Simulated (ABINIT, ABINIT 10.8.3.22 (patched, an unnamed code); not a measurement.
## Quasiparticle gap of NaCl (Fm-3m) in ABINIT

Aim: the G0W0 gap of NaCl (Fm-3m) on PBE, step by step.

Method: PBE and many-body steps on it, plane waves, in ABINIT 10.8.3.22 (patched build).

The database entry behind the starting cell differs from later determinations by our own check (an axis about 0.4 % short against later determinations), so it need not match the best structure at ambient conditions.

## (1) Set-up

The structure is cubic, space group Fm-3m (No. 225). The conventional cell has a = 5.620 Å, b = 5.620 Å, c = 5.620 Å, α = 90.00°, β = 90.00°, γ = 90.00°. Na has 6 Cl at 2.81 Å nearest. Nearest to Cl lie 6 Na at 2.81 Å. Farther neighbours and most contacts between anions are not listed.

The cell and positions come from the Crystallography Open Database and are kept as given unless a step says otherwise.

## (2) Ground state

This step: ABINIT 10.8.3.22 (patched build); DFT, PBE, plane waves, norm-conserving pseudopotentials.

The ground-state density comes first.

Input file run.abi:

```
acell 3*1.0 Angstrom
rprim 
  0.000000000000 2.810000000000 2.810000000000
  2.810000000000 0.000000000000 2.810000000000
  2.810000000000 2.810000000000 0.000000000000
ntypat 2
znucl 11 17
natom 2
typat 1 2
xred 
  0.000000000000 0.000000000000 0.000000000000
  0.500000000000 0.500000000000 0.500000000000
pp_dirpath "pseudos"
pseudos "Na.upf, Cl.upf"
ecut 38
ngkpt 6 6 6
nshiftk 1
shiftk 0 0 0
kptopt 1
chksymbreak 0
nband 13
occopt 1
tolvrs 1e-10
nstep 60
prtwf 0
optforces 0
optstress 0
indata_prefix "in"
outdata_prefix "out"
tmpdata_prefix "tmp"
```

The run is started by

```sh
abinit run.abi > log
```

Numbers of over 12 decimals in the logs are rounded to 6 here.

What it wrote:

```text
.Version 10.8.3.22 of ABINIT. v10.8.2 released Aug 2026.

 Symmetries : space group Fm -3 m (#225); Bravais cF (face-center cubic)
================================================================================
 Values of the parameters that define the memory need of the present run
     intxc =       0    ionmov =       0      iscf =       7    lmnmax =       6
     lnmax =       6     mgfft =      45  mpssoang =       3    mqgrid =    3001
     natom =       2  nloc_mem =       1    nspden =       1   nspinor =       1
    nsppol =       1      nsym =      48    n1xccc =    2501    ntypat =       2
    occopt =       1   xclevel =       2
-    mband =          13        mffmem =           1         mkmem =          16
       mpw =        3377          nfft =       91125          nkpt =          16
================================================================================
  Rough estimation (10% accuracy) of disk space for files :
================================================================================

--------------------------------------------------------------------------------
------------- Echo of variables that govern the present computation ------------
--------------------------------------------------------------------------------
 -outvars: echo values of preprocessed input variables --------
            acell      1.8897261259E+00  1.8897261259E+00  1.8897261259E+00 Bohr

      chksymbreak           0
             ecut      3.80000000E+01 Hartree
-          fftalg         112

              ixc     -101130
              kpt      0.00000000E+00  0.00000000E+00  0.00000000E+00
                       1.66666667E-01  0.00000000E+00  0.00000000E+00
                       3.33333333E-01  0.00000000E+00  0.00000000E+00
                       5.00000000E-01  0.00000000E+00  0.00000000E+00
                       1.66666667E-01  1.66666667E-01  0.00000000E+00
                       3.33333333E-01  1.66666667E-01  0.00000000E+00
                       5.00000000E-01  1.66666667E-01  0.00000000E+00
                      -3.33333333E-01  1.66666667E-01  0.00000000E+00
                      -1.66666667E-01  1.66666667E-01  0.00000000E+00
   [... 5 further rows ...]
                      -3.33333333E-01  3.33333333E-01  1.66666667E-01
                      -3.33333333E-01  5.00000000E-01  1.66666667E-01
         kptrlatt        6    0    0      0    6    0      0    0    6
          kptrlen      4.50579507E+01
P           mkmem          16
            natom           2
            nband          13
            ngfft          45      45      45
             nkpt          16
            nstep          60
             nsym          48
           ntypat           2
              occ      2.000000  2.000000  2.000000  2.000000  2.000000  2.000000
                       2.000000  2.000000  0.000000  0.000000  0.000000  0.000000
                       0.000000
        optforces           0
        optstress           0
            prtwf           0
            rprim      0.0000000000E+00  2.8100000000E+00  2.8100000000E+00
[...]
spgroup         225

           tolvrs      1.00000000E-10

             xred      0.0000000000E+00  0.0000000000E+00  0.0000000000E+00
[...]
znucl       11.00000   17.00000

================================================================================

 chkinp: Checking input parameters for consistency.

================================================================================
== DATASET  1 ==================================================================
-   mpi_nproc: 1, omp_nthreads: -1 (-1 if OMP is not activated)

--- !DatasetInfo
iteration_state: {dtset: 1, }
dimensions: {natom: 2, nkpt: 16, mband: 13, nsppol: 1, nspinor: 1, nspden: 1, mpw: 3377, }
cutoff_energies: {ecut:  38.0, pawecutdg:  -1.0, }
electrons: {nelect:   1.60000000E+01, charge:   0.00000000E+00, occopt:   1.00000000E+00, tsmear:   1.00000000E-02, }

 Real(R)+Recip(G) space primitive vectors, cartesian coordinates (Bohr,Bohr^-1):
 R(1)=  0.0000000  5.3101304  5.3101304  G(1)= -0.0941596  0.0941596  0.0941596
 R(2)=  5.3101304  0.0000000  5.3101304  G(2)=  0.0941596 -0.0941596  0.0941596
 R(3)=  5.3101304  5.3101304  0.0000000  G(3)=  0.0941596  0.0941596 -0.0941596
 Unit cell volume ucvol=  2.9946465E+02 bohr^3
 Angles (23,13,12)=  6.00000000E+01  6.00000000E+01  6.00000000E+01 degrees

 getcut: wavevector=  0.0000  0.0000  0.0000  ngfft=  45  45  45
         ecut(hartree)=     38.000   => boxcut(ratio)=   2.11142

--- Pseudopotential description ------------------------------------------------
- Na Generated using ONCVPSP code by D. R. Hamann
- 11.00000   9.00000  171031                  znucl, zion, pspdat
12 -101130 1 -1 1992                          pspcod,pspxc,lmax,lloc,mmax
     nproj     2     2     0
  pspatm : epsatm=    9.36084378
         --- l  ekb(1:nproj) -->
[...]
pspatm: atomic psp has been read  and splines computed

- Cl Generated using ONCVPSP code by D. R. Hamann
- 17.00000   7.00000  171031                  znucl, zion, pspdat
12 -101130 2 -1 1028                          pspcod,pspxc,lmax,lloc,mmax
     nproj     2     2     2
  pspatm : epsatm=    9.12776517
         --- l  ekb(1:nproj) -->
[...]
2   -2.938609   -0.805455
 pspatm: atomic psp has been read  and splines computed

   2.95817743E+02                                ecore*ucvol(ha*bohr**3)
--------------------------------------------------------------------------------

_setup2: Arith. and geom. avg. npw (full set) are    3353.282    3353.266

================================================================================

--- !BeginCycle
iteration_state: {dtset: 1, }
solver: {iscf: 7, nstep: 60, nline: 4, wfoptalg: 0, }
tolerances: {tolvrs: 1.00E-10, }

     iter   Etot(hartree)      deltaE(h)  residm     vres2
 ETOT  1  -62.210141125567    -6.221E+01 1.442E-01 1.103E+02
 ETOT  2  -62.245036518895    -3.490E-02 1.735E-03 9.286E+00
 ETOT  3  -62.246103774477    -1.067E-03 3.238E-04 4.789E-01
 ETOT  4  -62.246123365856    -1.959E-05 5.804E-05 4.443E-02
 ETOT  5  -62.246124953470    -1.588E-06 3.161E-05 2.052E-03
 ETOT  6  -62.246125381955    -4.285E-07 1.100E-05 3.957E-05
 ETOT  7  -62.246125384849    -2.894E-09 4.661E-05 3.905E-07
 ETOT  8  -62.246125384858    -8.356E-12 2.216E-05 1.135E-08
 ETOT  9  -62.246125384855     2.359E-12 7.450E-05 3.136E-11

 At SCF step    9       vres2   =  3.14E-11 < tolvrs=  1.00E-10 =>converged.

--- !ResultsGS
iteration_state: {dtset: 1, }
comment   : Summary of ground state results
lattice_vectors:
- [  0.0000000,   5.3101304,   5.3101304, ]
- [  5.3101304,   0.0000000,   5.3101304, ]
- [  5.3101304,   5.3101304,   0.0000000, ]
lattice_lengths: [   7.50966,    7.50966,    7.50966, ]
lattice_angles: [ 60.000,  60.000,  60.000, ] # degrees, (23, 13, 12)
lattice_volume:   2.9946465E+02
convergence: {deltae:  2.359E-12, res2:  3.136E-11, residm:  7.450E-05, diffor:  0.000E+00, }
etotal    :  -6.22461254E+01
entropy   :   0.00000000E+00
fermie    :  -1.97941144E-02
cartesian_stress_tensor: null
pressure_GPa: null
xred      :
- [  0.0000E+00,   0.0000E+00,   0.0000E+00, Na]
- [  5.0000E-01,   5.0000E-01,   5.0000E-01, Cl]
cartesian_forces: null
force_length_stats: {min: null, max: null, mean: null, }

 Integrated electronic density in atomic spheres:
 ------------------------------------------------
 Atom  Sphere_radius  Integrated_density
    1        2.00000          7.93502278
    2        2.00000          5.09664831
================================================================================

 ----iterations are completed or convergence reached----

 Mean square residual over all n,k,spin=   35.874E-08; max=  74.497E-06
 reduced coordinates (array xred) for    2 atoms
       0.000000000000      0.000000000000      0.000000000000
       0.500000000000      0.500000000000      0.500000000000
 rms dE/dt=  0.0000E+00; max dE/dt=  0.0000E+00; dE/dt below (all hartree)
    1       0.000000000000      0.000000000000      0.000000000000
    2       0.000000000000      0.000000000000      0.000000000000

 cartesian coordinates (angstrom) at end:
    1      0.000000     0.000000     0.000000
    2      2.810000     2.810000     2.810000
 length scales=  1.889726125908  1.889726125908  1.889726125908 bohr
              =  1.000000000000  1.000000000000  1.000000000000 angstroms
 prteigrs : about to open file out_EIG
 Fermi (or HOMO) energy (hartree) =  -0.01979   Average Vxc (hartree)=  -0.30314
 Eigenvalues (hartree) for nkpt=  16  k points:
 kpt#   1, nband= 13, wtk=  0.00463, kpt=  0.0000  0.0000  0.0000 (reduced coord)
  -1.81703   -0.78519   -0.78519   -0.78519   -0.48579   -0.01979   -0.01979   -0.01979
   0.16946    0.38673    0.38673    0.38673    0.46359
 prteigrs : prtvol=0 or 1, do not print more k-points.

--- !EnergyTerms
iteration_state     : {dtset: 1, }
comment             : Components of total free energy in Hartree
kinetic             :  3.34862313071808E+01
hartree             :  2.06310918540452E+01
xc                  : -1.14207246721135E+01
Ewald energy        : -3.45254426906187E+01
psp_core            :  9.87821926770297E-01
local_psp           : -5.87905077046435E+01
non_local_psp       : -1.26145954054759E+01
total_energy        : -6.22461253848552E+01
total_energy_eV     : -1.69380336016306E+03
band_energy         : -9.59497912475700E+00

== END DATASET(S) ==============================================================
================================================================================

 -outvars: echo values of variables after computation  --------
           etotal     -6.2246125385E+01
            nband          13
             nkpt          16
          spgroup         225
 [... the other variables as echoed above ...]

 Calculation completed.
```

Run time: 34 s. Hardware: 1 MPI rank of Arm Neoverse N1, shared host; peak memory 0.09 GiB.

Numbers from this step:

```
total energy               : -1693.8034 eV
gap                        : 5.150 eV
k of the valence top       : 0, 0, 0
k of the conduction bottom : 0, 0, 0
least direct gap           : 5.150 eV
```

The gap is direct, at Γ.

(Continued in part 2 of 3.)

[Paths, hosts, dates, memory and timing lines, banners, echoed tables and standing remarks are left out of the program output.]

[Logs are printed without paths, hosts, clocks, repeated set-up lines and the standing remarks that a program may print on its own settings, such as how far it seeks lower states.]

[Runs of the session that timed out or met a known fault of the program may be left out.]

[Hosts, paths, dates, database ids (printed as entryN), source tags and the programs' standing remarks are cut or masked in the printed files.]

[G0W0 gaps are taken among the corrected bands and points alone; a level outside them can change the order at an edge.]

[Where the unnamed code stands beside ABINIT at settings called matched, ABINIT's density can come from a denser mesh and the files from another edition; pairs whose starting gaps differed by over 0.03 eV were left out, so agreement reads better than it is.]
